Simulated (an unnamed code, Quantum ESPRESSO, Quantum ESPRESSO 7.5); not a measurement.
# Work function of Ni(110), 7 layers

How much energy does it take to lift an electron out of Ni(110), 7 layers, and how far do the settings matter?

Method: plane-wave DFT, PBE, GBRV ultrasoft pseudopotentials (geometry and cross-check by the unnamed code with PAW datasets; geometry under PBE), in Quantum ESPRESSO 7.5.

**Measured values to reproduce.**

“Anisotropic work function of elemental crystals” (2019, arxiv:1902.07811) quotes from earlier work for Ni (clean (110) face): work function (clean (110) face) 4.55 eV.

Most raw output is cut from this account.

### 1. The structure

The cell holds 7 atoms: 7 Ni. Its edges and angles: a = 3.520 Å, b = 2.489 Å, c = 23.467 Å, α = 90.0°, β = 90.0°, γ = 90.0°. It derives from Ni. Vacuum lies along c.

### 2. Relaxation with the unnamed code

The geometry comes first, from a plane-wave PAW code, so that the later runs on this slab share one structure.

The input, input.yaml:

```yaml
crystal:
  lattice:
    - [3.52, 0.0, 0.0]
    - [0.0, 2.4890158698, 0.0]
    - [0.0, 0.0, 23.4670476093]
  atoms:
    - { symbol: Ni, position: [0.0, 0.0, 0.3409035569], spin: 0.7 }
    - { symbol: Ni, position: [0.5, 0.5, 0.3939357046], spin: 0.7 }
    - { symbol: Ni, position: [0.0, 0.0, 0.4469678523], spin: 0.7 }
    - { symbol: Ni, position: [0.5, 0.5, 0.5], spin: 0.7 }
    - { symbol: Ni, position: [0.0, 0.0, 0.5530321477], spin: 0.7 }
    - { symbol: Ni, position: [0.5, 0.5, 0.6060642954], spin: 0.7 }
    - { symbol: Ni, position: [0.0, 0.0, 0.6590964431], spin: 0.7 }
magnetization:
  spin_polarized: true
kpoints:
  mp_grid: { grid: [8, 12, 1] }
hamiltonian:
  xc: pbe
scf:
  occupations: { method: fermi_dirac, width: 0.1 }
  convergence: { dr2_threshold: 1.0e-08 }
efield:
  axis: 3
  dipole_correction: true
  ramp_position: 0.97
  ramp_width: 0.04
relax:
  f_tol: 0.01
  constraints: [{ sites: [2, 3, 4] }]
output:
  write_potential: true
  write_density: true
  volumetric_format: npy
```

The run is started by

```console
$ dft run input.yaml --threads 8 --pin off --max-ram 16384MiB --backend cpu --events-out ev --progress --plain --runs-dir out
```

Wall time 95 s (8 threads of Arm Neoverse V1, shared host); peak memory 1.4 GiB; 12 min of CPU time.

Relaxation path:

```
step  energy less that of the first step (eV)  largest force component (eV/Å)
   1                                   0.0000                          0.6030
   2                                  -0.0443                          0.3828
   3                                  -0.0745                          0.0304
   4                                  -0.0747                          0.0014
```

Forces are held to the 4 operations that the run works with; a distortion that breaks them can't arise in this run.

The atoms that moved most (Å):

```
atom     dx     dy      dz  length
 Ni7  0.000  0.000  -0.085   0.085
 Ni1  0.000  0.000   0.085   0.085
 Ni6  0.000  0.000   0.043   0.043
 Ni2  0.000  0.000  -0.043   0.043
```

The relaxed structure:

```cif
data_structure
_symmetry_space_group_name_H-M 'P 1'
_symmetry_Int_Tables_number 1
_cell_length_a 3.5200
_cell_length_b 2.4890
_cell_length_c 23.4670
_cell_angle_alpha 90.000
_cell_angle_beta 90.000
_cell_angle_gamma 90.000
_cell_volume 205.60
loop_
_atom_site_label
_atom_site_type_symbol
_atom_site_fract_x
_atom_site_fract_y
_atom_site_fract_z
_atom_site_occupancy
Ni1 Ni 0.00000 0.00000 0.34452 1
Ni2 Ni 0.50000 0.50000 0.39210 1
Ni3 Ni 0.00000 0.00000 0.44697 1
Ni4 Ni 0.50000 0.50000 0.50000 1
Ni5 Ni 0.00000 0.00000 0.55303 1
Ni6 Ni 0.50000 0.50000 0.60790 1
Ni7 Ni 0.00000 0.00000 0.65548 1
```

The relaxation lowers the energy by 11 meV an atom. Held were the atoms numbered 3, 4 and 5; the forces quoted are those on the free ones.

Numbers from this step:

| Quantity | Value |
| --- | --- |
| free energy | -40875.7275 eV |
| energy at zero smearing | -40875.5171 eV |
| smearing term TS | 0.4208 eV |
| Fermi energy | 3.917 eV |
| magnetization | 4.784 μB |
| absolute magnetization | 5.416 μB |
| site moments | 0.7882, 0.7031, 0.6878, 0.6695, 0.6878, 0.7031, 0.7882 μB |
| symmetry operations | 4 |
| work function of the upper face | 4.553 eV |
| work function of the lower face | 4.554 eV |
| dipole along the normal | 5.73e-6 e·Å |

### 3. SCF with pw.x

The work function is the vacuum level less the Fermi level, so the run needs a vacuum wide enough for a flat potential.

Level of this step: plane-wave DFT, PBE, GBRV ultrasoft pseudopotentials (Quantum ESPRESSO 7.5).

The input, scf.in:

```
&control
  prefix = 'scf'
  outdir = './out'
  pseudo_dir = './pseudo'
  calculation = 'scf'
  tprnfor = .true.
/
&system
  ibrav = 0
  nat = 7
  ntyp = 1
  ecutwfc = 40
  ecutrho = 200
  occupations = 'smearing'
  smearing = 'mv'
  degauss = 0.02
  nspin = 2
  starting_magnetization(1) = 0.12
/
&electrons
  conv_thr = 1e-07
  mixing_beta = 0.4
  electron_maxstep = 120
  mixing_mode = 'local-TF'
/
ATOMIC_SPECIES
  Ni  58.6934  ni_pbe_v1.4.uspp.F.UPF
CELL_PARAMETERS angstrom
  3.52000000000000 0.00000000000000 0.00000000000000
  0.00000000000000 2.48901586980000 0.00000000000000
  0.00000000000000 0.00000000000000 23.46704760930000
ATOMIC_POSITIONS crystal
  Ni  -0.000000000000 0.000000000000 0.344523312155
  Ni  0.500000000000 0.500000000000 0.392103474823
  Ni  0.000000000000 0.000000000000 0.446967852300
  Ni  0.500000000000 0.500000000000 0.500000000000
  Ni  0.000000000000 0.000000000000 0.553032147700
  Ni  0.500000000000 0.500000000000 0.607896530747
  Ni  0.000000000000 -0.000000000000 0.655476670589
K_POINTS automatic
  8 12 1 0 0 0
```

The run is started by

```console
$ OMP_NUM_THREADS=1 mpirun -n 8 pw.x -nk 4 -in scf.in > scf.out
```

This step gave:

| Item | Value |
| --- | --- |
| free energy | -32691.1881 eV |
| Fermi energy | 3.820 eV |
| magnetization | 5.04 μB |
| absolute magnetization | 5.77 μB |
| site moments | 0.8231, 0.7559, 0.7303, 0.7149, 0.7303, 0.7559, 0.8231 μB |

The run needed 26 iterations to bring the estimated error under 1e-07 Ry; the largest force on any atom, held or free, is 0.12 eV/Å. The cell keeps a moment of 5.0 μB.

### 4. Potential by pp.x

plot_num = 11 writes the bare and Hartree potential. It leaves out exchange and correlation, which fade slowly, so it flattens close to the surface.

The input, pot.in:

```
&inputpp
  prefix = 'scf'
  outdir = './out'
  filplot = 'pot.dat'
  plot_num = 11
/
```

The run is started by

```console
$ OMP_NUM_THREADS=1 mpirun -n 8 pp.x -in pot.in > pot.out
```

Read from the output:

```
work function of the upper face                                       : 4.549 eV
slope of the potential above                                          : 2.81e-4 eV/Å
upper vacuum line continued to the top atoms, over the Fermi level    : 4.548 eV
work function of the lower face                                       : 4.549 eV
slope of the potential below                                          : -2.39e-4 eV/Å
lower vacuum line continued to the bottom atoms, over the Fermi level : 4.548 eV
```

The potential energy, planar mean oscillates, so the rows of the table below give means over windows of 1.17 Å about each position, cut where the curve ends. Its maxima inside the range that stand out by 2 % of the span (Å: eV): 8.7: -9.29, 9.9: -6.02, 11.1: -6.81, 12.3: -6.81, 13.6: -6.02, 14.8: -9.29. Its minima: 8.1: -14.9, 9.2: -15.3, 10.4: -14.9, 11.7: -15.0, 13.0: -14.9, 14.3: -15.3, 15.4: -14.9.

Electrostatic potential energy of an electron; zero at the Fermi level. Table of potential energy, planar mean by z; means over each step:

```
z (Å)  potential energy, planar mean (eV)
 0.58                                4.55
 1.75                                4.55
 2.92                                4.55
 4.09                                4.55
 5.26                                4.52
 6.43                                3.95
 7.60                               -5.68
 8.77                               -12.4
 9.95                               -10.2
11.11                               -10.7
12.29                               -10.8
13.45                               -10.3
14.62                               -12.3
15.79                               -6.62
16.96                                3.84
18.13                                4.51
19.30                                4.55
20.48                                4.55
21.64                                4.55
22.81                                4.55
```

Electrostatic potential energy in the ca plane at fractional y = 0.000, with atoms of Ni within 0.2 Å of it. With pseudopotentials it is smooth inside the atoms' cores, unlike the true potential.

Values in eV, 5 rows by 16 columns, each cell a mean:
```
  5   4   2 -32 -35  -9 -56  -4 -40 -28 -14 -52  -1   4   5   5
  5   5   4   1  -1   0  -1   0   0   0   0   0   3   4   5   5
  5   5   4   4   1   0   2   0   2   1   0   3   4   5   5   5
  5   4   4  -4  -5  -1  -8   0  -5  -4  -1  -7   2   4   5   5
  5   4   2 -47 -52 -15 -80  -7 -57 -42 -21 -75  -3   4   5   5
```
Columns run along c (16.0 Å, from fractional 0.19 to 0.87 of the cell; values clipped at the 3rd and 97th percentile), rows up along a (3.5 Å). Atoms in or near the plane, at fractional coordinates: Ni at (0.34, 0.00), Ni at (0.45, 0.00), Ni at (0.55, 0.00), Ni at (0.66, 0.00).

The vacuum is flat to 0.3 meV/Å, so its level is well defined. Inside the slab the curve depends on the local part of the pseudopotentials; only the vacuum level has a meaning of its own.

### 5. Macroscopic average

average.x takes the planar mean and smooths it over a window of one repeat.

The input, avg.in:

```
1
pot.dat
1.0
754
3
2.3517791569
```

The run is started by

```console
$ OMP_NUM_THREADS=1 average.x < avg.in > avg.out
```

Read from the output:

```
average.x's running mean inside the slab, on the run's own zero                  : -7.052 eV
mean potential by an exact Fourier window inside the slab, on the run's own zero : -7.061 eV
```

The potential energy (planar mean) oscillates, so the rows of the table below give means over windows of 1.24 Å about each position, cut where the curve ends. Its maxima inside the range that stand out by 2 % of the span (Å: eV): 8.6: -9.22, 9.9: -6.04, 11.1: -6.73, 12.3: -6.79, 13.6: -6.02, 14.8: -9.21. Its minima: 8.1: -14.9, 9.2: -15.3, 10.5: -14.9, 11.7: -15.0, 13.0: -15.0, 14.3: -15.3, 15.3: -14.9.

Electrostatic potential energy of an electron; zero at the Fermi level; window 1.2445 Å. Table of potential energy by z; means over each step:

```
z (Å)  planar mean (eV)  running mean (eV)
 0.62              4.55               4.55
 1.86              4.55               4.55
 3.10              4.55               4.55
 4.34              4.55               4.54
 5.58              4.48               4.44
 6.82              2.90               2.08
 8.06             -10.3              -9.55
 9.30             -11.2              -11.4
10.54             -10.9              -10.8
11.78             -11.0              -11.0
13.02             -10.8              -10.8
14.26             -11.5              -11.5
15.50             -9.63              -8.81
16.74              3.26               2.60
17.98              4.49               4.47
19.22              4.55               4.55
20.46              4.55               4.55
21.70              4.55               4.55
22.94              4.55               4.55
```

Where the running mean is not flat inside, average.x's window, rounded to the grid, doesn't match the spacings there.

### 6. Density by pp.x

The density shows how far the electrons spill into the vacuum.

The input, rho.in:

```
&inputpp
  prefix = 'scf'
  outdir = './out'
  filplot = 'rho.dat'
  plot_num = 0
/
```

The run is started by

```console
$ OMP_NUM_THREADS=1 mpirun -n 8 pp.x -in rho.in > rho.out
```

This step gave:

```
electrons by integration : 126.0 e
```

The valence density, planar mean oscillates, so the rows of the table below give means over windows of 1.29 Å about each position, cut where the curve ends. Its maxima inside the range that stand out by 2 % of the span (Å: e/Å³): 8.1: 2.76, 9.2: 2.78, 10.4: 2.76, 11.7: 2.80, 13.0: 2.76, 14.3: 2.78, 15.4: 2.76. Its minima: 8.7: 0.863, 9.9: 0.575, 11.1: 0.637, 12.3: 0.637, 13.6: 0.575, 14.8: 0.863.

Mean over planes. Valence density, planar mean against z; means over each step:

z (Å), valence density, planar mean (e/Å³) and a bar:
```
     4.52       0.00 
     5.80       0.00 
     7.10       0.22 ###
     8.38       1.81 ############################
     9.68       1.61 #########################
    10.96       1.68 ##########################
    12.25       1.68 ##########################
    13.54       1.60 #########################
    14.84       1.94 ##############################
    16.12       0.60 #########
    17.41       0.01 
    18.71       0.00 
    20.00       0.00
```

Valence density in the ca plane at fractional y = 0.000, with atoms of Ni within 0.2 Å of it. It is the smooth field of the valence electrons, not physical close to the nuclei.

Ten steps, logarithmic in the rise over the least value, from '0' (0 e/Å³) to '9' (38 e/Å³), each cell a mean:
```
00000000158852126974113797311488510000000000
00000000024421113432111343111244200000000000
00000000001111111111111111111111000000000000
00000000000011110001111000111100000000000000
00000000000011110001111000111100000000000000
00000000000111111111111111111110000000000000
00000000012211111221111222111122100000000000
00000000136741125763112575211367410000000000
00000000169962137994113898311599620000000000
```
Columns run along c (16.0 Å, from fractional 0.19 to 0.87 of the cell), rows up along a (3.5 Å). Atoms in or near the plane, at fractional coordinates: Ni at (0.34, 0.00), Ni at (0.45, 0.00), Ni at (0.55, 0.00), Ni at (0.66, 0.00).

The density integrates to 126.000 electrons, as the 126 of the input ask.

### 7. Projected density of states

Projections on atomic orbitals tell which layers and orbitals hold the states near the zero of energy.

The input, pdos.in:

```
&projwfc
  prefix = 'scf'
  outdir = './out'
  filpdos = 'pdos'
  Emin = -4.18
  Emax = 7.82
  DeltaE = 0.1
  ngauss = 0
  degauss = 0.01
/
```

The run is started by

```console
$ OMP_NUM_THREADS=1 mpirun -n 8 projwfc.x -in pdos.in > pdos.out
```

Numbers from this step:

* spilling of the projection: 0.0022

Projected DOS an atom, spin up over height of the atomic layer and energy from the Fermi level. Columns are the atomic layers from the bottom up.

Ten even steps from '0' (0.02 states/eV) to '9' (2.24 states/eV), each cell a mean:
```
0000000
0000000
0000000
0000000
1121211
9878789
8566658
7554557
6656566
5566655
5544455
2433342
1444441
1222221
0111110
0000000
0000000
0000000
0000000
0000000
0000000
0000000
```
Columns: height of the atomic layer (Å) from 8.08 to 15.4 (not evenly spaced); rows upwards: energy from the Fermi level (eV) from -8.00 to 1.50.

Projected DOS an atom, spin dn over height of the atomic layer and energy from the Fermi level. Columns are the atomic layers from the bottom up.

Ten even steps from '0' (0.02 states/eV) to '9' (2.12 states/eV), each cell a mean:
```
0000000
1000001
3232323
9767679
8455548
7555557
6555556
5667665
4544454
3533353
2444442
1333331
1222221
0111110
0000000
0000000
0000000
0000000
0000000
0000000
0000000
0000000
```
Columns: height of the atomic layer (Å) from 8.08 to 15.4 (not evenly spaced); rows upwards: energy from the Fermi level (eV) from -8.00 to 1.50.

The atomic orbitals miss 0.2 % of the occupied states; for empty states the projections can miss much more.

### 8. SCF with pw.x: open boundaries by the effective screening medium

The effective screening medium with bc1 puts vacuum on both sides and removes the images along the normal. The slab must sit about z = 0, symmetry is kept, and the .esm1 file holds the planar potential.

The input, esm.in:

```
&control
  prefix = 'esm'
  outdir = './out'
  pseudo_dir = './pseudo'
  calculation = 'scf'
  tprnfor = .true.
/
&system
  ibrav = 0
  nat = 7
  ntyp = 1
  ecutwfc = 40
  ecutrho = 200
  occupations = 'smearing'
  smearing = 'mv'
  degauss = 0.02
  assume_isolated = 'esm'
  esm_bc = 'bc1'
  nspin = 2
  starting_magnetization(1) = 0.12
/
&electrons
  conv_thr = 1e-07
  mixing_beta = 0.4
  electron_maxstep = 120
  mixing_mode = 'local-TF'
/
ATOMIC_SPECIES
  Ni  58.6934  ni_pbe_v1.4.uspp.F.UPF
CELL_PARAMETERS angstrom
  3.52000000000000 0.00000000000000 0.00000000000000
  0.00000000000000 2.48901586980000 0.00000000000000
  0.00000000000000 0.00000000000000 23.46704760930000
ATOMIC_POSITIONS crystal
  Ni  -0.000000000000 0.000000000000 -0.155476679217
  Ni  0.500000000000 0.500000000000 -0.107896516549
  Ni  0.000000000000 0.000000000000 -0.053032139072
  Ni  0.500000000000 0.500000000000 0.000000008628
  Ni  0.000000000000 0.000000000000 0.053032156328
  Ni  0.500000000000 0.500000000000 0.107896539376
  Ni  0.000000000000 -0.000000000000 0.155476679217
K_POINTS automatic
  8 12 1 0 0 0
```

The run is started by

```console
$ OMP_NUM_THREADS=1 mpirun -n 8 pw.x -nk 4 -in esm.in > esm.out
```

Numbers from this step:

| Property | Result |
| --- | --- |
| free energy | -32691.1883 eV |
| Fermi energy | -4.546 eV |
| site moments | 0.8233, 0.756, 0.7302, 0.7147, 0.7302, 0.756, 0.8233 μB |
| vacuum line at the lower end of the cell, over the Fermi level | 4.546 eV |
| vacuum line at the upper end of the cell, over the Fermi level | 4.545 eV |

The potential energy, planar mean oscillates, so the rows of the table below give means over windows of 1.18 Å about each position, cut where the curve ends. Its maxima inside the range that stand out by 2 % of the span (Å: eV): -3.0: -9.29, -1.9: -6.02, -0.6: -6.81, 0.6: -6.81, 1.9: -6.02, 3.0: -9.30. Its minima: -3.6: -14.9, -2.6: -15.3, -1.3: -14.9, 0.0: -15.0, 1.3: -14.9, 2.6: -15.3, 3.6: -14.9.

Electrostatic potential energy of an electron; zero at the Fermi level. The potential energy, planar mean by z; means over each step:

```
 z (Å)  potential energy, planar mean (eV)
-11.14                                4.55
 -9.96                                4.55
 -8.78                                4.55
 -7.60                                4.54
 -6.42                                4.51
 -5.24                                3.85
 -4.06                               -6.63
 -2.88                               -12.3
 -1.70                               -10.4
 -0.52                               -10.8
  0.66                               -10.8
  1.84                               -10.3
  3.02                               -12.4
  4.20                               -4.61
  5.38                                4.06
  6.56                                4.52
  7.74                                4.54
  8.92                                4.55
 10.10                                4.55
 11.28                                4.55
```

The vacuum levels are read from the outermost 0.7 Å of the cell on either side.

The run needed 27 iterations to bring the estimated error under 1e-07 Ry; the largest force on any atom, held or free, is 0.12 eV/Å. The cell keeps a moment of 5.0 μB.

The upper level is 4.545 eV against 4.549 eV from the periodic run.

### 9. Ground state: Wu-Cohen, GBRV ultrasoft

The geometry stays; functional or pseudopotentials change.

Level of this step: plane-wave DFT, Wu-Cohen, GBRV ultrasoft pseudopotentials made under PBE (Quantum ESPRESSO 7.5). input_dft overrides the functional of the files.

The input, gbrv-wc.in:

```
&control
  prefix = 'gbrv-wc'
  outdir = './out'
  pseudo_dir = './pseudo'
  calculation = 'scf'
  tprnfor = .true.
/
&system
  ibrav = 0
  nat = 7
  ntyp = 1
  ecutwfc = 40
  ecutrho = 200
  input_dft = 'wc'
  occupations = 'smearing'
  smearing = 'mv'
  degauss = 0.02
  nspin = 2
  starting_magnetization(1) = 0.12
/
&electrons
  conv_thr = 1e-07
  mixing_beta = 0.4
  electron_maxstep = 120
  mixing_mode = 'local-TF'
/
ATOMIC_SPECIES
  Ni  58.6934  ni_pbe_v1.4.uspp.F.UPF
CELL_PARAMETERS angstrom
  3.52000000000000 0.00000000000000 0.00000000000000
  0.00000000000000 2.48901586980000 0.00000000000000
  0.00000000000000 0.00000000000000 23.46704760930000
ATOMIC_POSITIONS crystal
  Ni  -0.000000000000 0.000000000000 0.344523312155
  Ni  0.500000000000 0.500000000000 0.392103474823
  Ni  0.000000000000 0.000000000000 0.446967852300
  Ni  0.500000000000 0.500000000000 0.500000000000
  Ni  0.000000000000 0.000000000000 0.553032147700
  Ni  0.500000000000 0.500000000000 0.607896530747
  Ni  0.000000000000 -0.000000000000 0.655476670589
K_POINTS automatic
  8 12 1 0 0 0
```

The run is started by

```console
$ OMP_NUM_THREADS=1 mpirun -n 8 pw.x -nk 4 -in gbrv-wc.in > gbrv-wc.out
```

This step gave:

- free energy: -32676.0075 eV
- Fermi energy: 3.688 eV
- magnetization: 5.06 μB
- absolute magnetization: 5.73 μB
- site moments: 0.8238, 0.7551, 0.7302, 0.7132, 0.7302, 0.7551, 0.8238 μB

[end of part 1 of 2]

[Logs are printed without paths, hosts, clocks, repeated set-up lines and the standing remarks that a program may print on its own settings, such as how far it seeks lower states.]

[Hosts, paths, dates, database ids (printed as entryN), source tags and the programs' standing remarks are cut or masked in the printed files.]

[Maps of the electrostatic potential energy from the unnamed code leave out the sawtooth potential of an applied field or a dipole correction, so their vacuum need not be flat; planar profiles and work functions include it.]
